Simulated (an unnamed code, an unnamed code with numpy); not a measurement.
## MgO (Periclase): gap against V/V0, fitted and tested on a withheld row

The database entry behind the starting cell differs from later determinations by our own check (about 0.1 % long), so it need not match the best structure at ambient conditions.

System: MgO (Periclase), 1 Mg and 1 O in the cell, space group Fm-3m. Cell as run: a = 2.975, b = 2.975, c = 2.975 Å, angles 60.0, 60.0, 60.0°, 2 atoms. From the study “MgO (Periclase): band edges against volume”.

Method: DFT r2SCAN, scalar-relativistic, plane waves, PAW; PAW set soft_1 (unnamed code). Settings shared by all rows: cutoff 600 eV, 8×8×8 k-mesh. A parabola through the 5 volumes nearest rest with the conduction minimum at Γ gives dE_g/dlnV = -10.18 eV at V/V0 = 1, and the pressures give a bulk modulus of 167 GPa there, so the gap moves by 61 meV/GPa. Semilocal functionals usually give gaps that are too small, and light masses that are too light along with them. Without spin–orbit coupling the valence top is threefold; the coupling would split off one band and change the heavy-hole masses.

Symmetry fixes shape and sites; hole masses are thermal values and scatter by a few per cent.

Computed values, one withheld:

| V/V0 | gap (eV) |
| --- | --- |
| 0.88 | 7.086 |
| 0.91 | 6.695 |
| 0.94 | 6.332 |
| 0.96 | 6.104 |
| 0.98 | 5.886 |
| 1 | 5.678 |
| 1.02 | 5.478 |
| 1.04 | ? |
| 1.06 | 5.105 |

**Question.** Choose a law, fit it, and give the withheld gap (V/V0 = 1.04).

**Law.** While the same band edges bound the gap, it moves smoothly with the deformation; a parabola in u = ln(V/0.98) holds the slope and its change. In symbols, E_g = c0 + c1 u + c2 u², with gap in eV.

**Fit.** Least squares on 8 rows gives c0 = 5.88576, c1 = -10.4514 and c2 = 6.45386.

| V/V0 | u | computed | fit | computed − fit |
| --- | --- | --- | --- | --- |
| 0.88 | -0.10763 | 7.086 | 7.0854 | 0.0006 |
| 0.91 | -0.074108 | 6.695 | 6.6957 | -0.0007 |
| 0.94 | -0.041673 | 6.332 | 6.3325 | -0.0005 |
| 0.96 | -0.020619 | 6.104 | 6.1040 | 0.0000 |
| 0.98 | 0 | 5.886 | 5.8858 | 0.0002 |
| 1 | 0.020203 | 5.678 | 5.6772 | 0.0008 |
| 1.02 | 0.040005 | 5.478 | 5.4780 | 0.0000 |
| 1.06 | 0.078472 | 5.105 | 5.1054 | -0.0004 |

The slope at u = 0 is -10.5 eV per unit of ln V, the volume deformation potential of the gap.

**Prediction.** At V/V0 = 1.04, u = 0.059423, so the law predicts 5.2875 eV. The computed value is 5.288 eV, within one unit of its last digit of the prediction. The row lies between fitted rows, so this is an interpolation. The miss is of the size of the rounding of the printed values.

Measured cost of this study's runs, whether or not they are used above (unnamed code, r2SCAN, MgO, 2 atoms, k-mesh 8×8×8, cutoff 600 eV), all on 4 threads of Intel Xeon 6975P-C (Granite Rapids), shared host:

| run | dense mesh | runs | wall time |
| --- | --- | --- | --- |
| SCF | – | 10 | 0.37 to 1.3 s each |
| cell relaxation | – | 2 | 0.66 to 1.2 s each |
| SCF, dense-mesh levels and bands, from a saved state | 16×16×16 | 9 | 0.77 to 0.85 s each |
| SCF and states at listed k-points, from a saved state | – | 9 | 0.57 to 0.62 s each |

Each time is that of one step. Some steps read the files of earlier runs, which need not all be listed here.

[Hosts, paths, dates, database ids (printed as entryN), source tags and the programs' standing remarks are cut or masked in the printed files.]
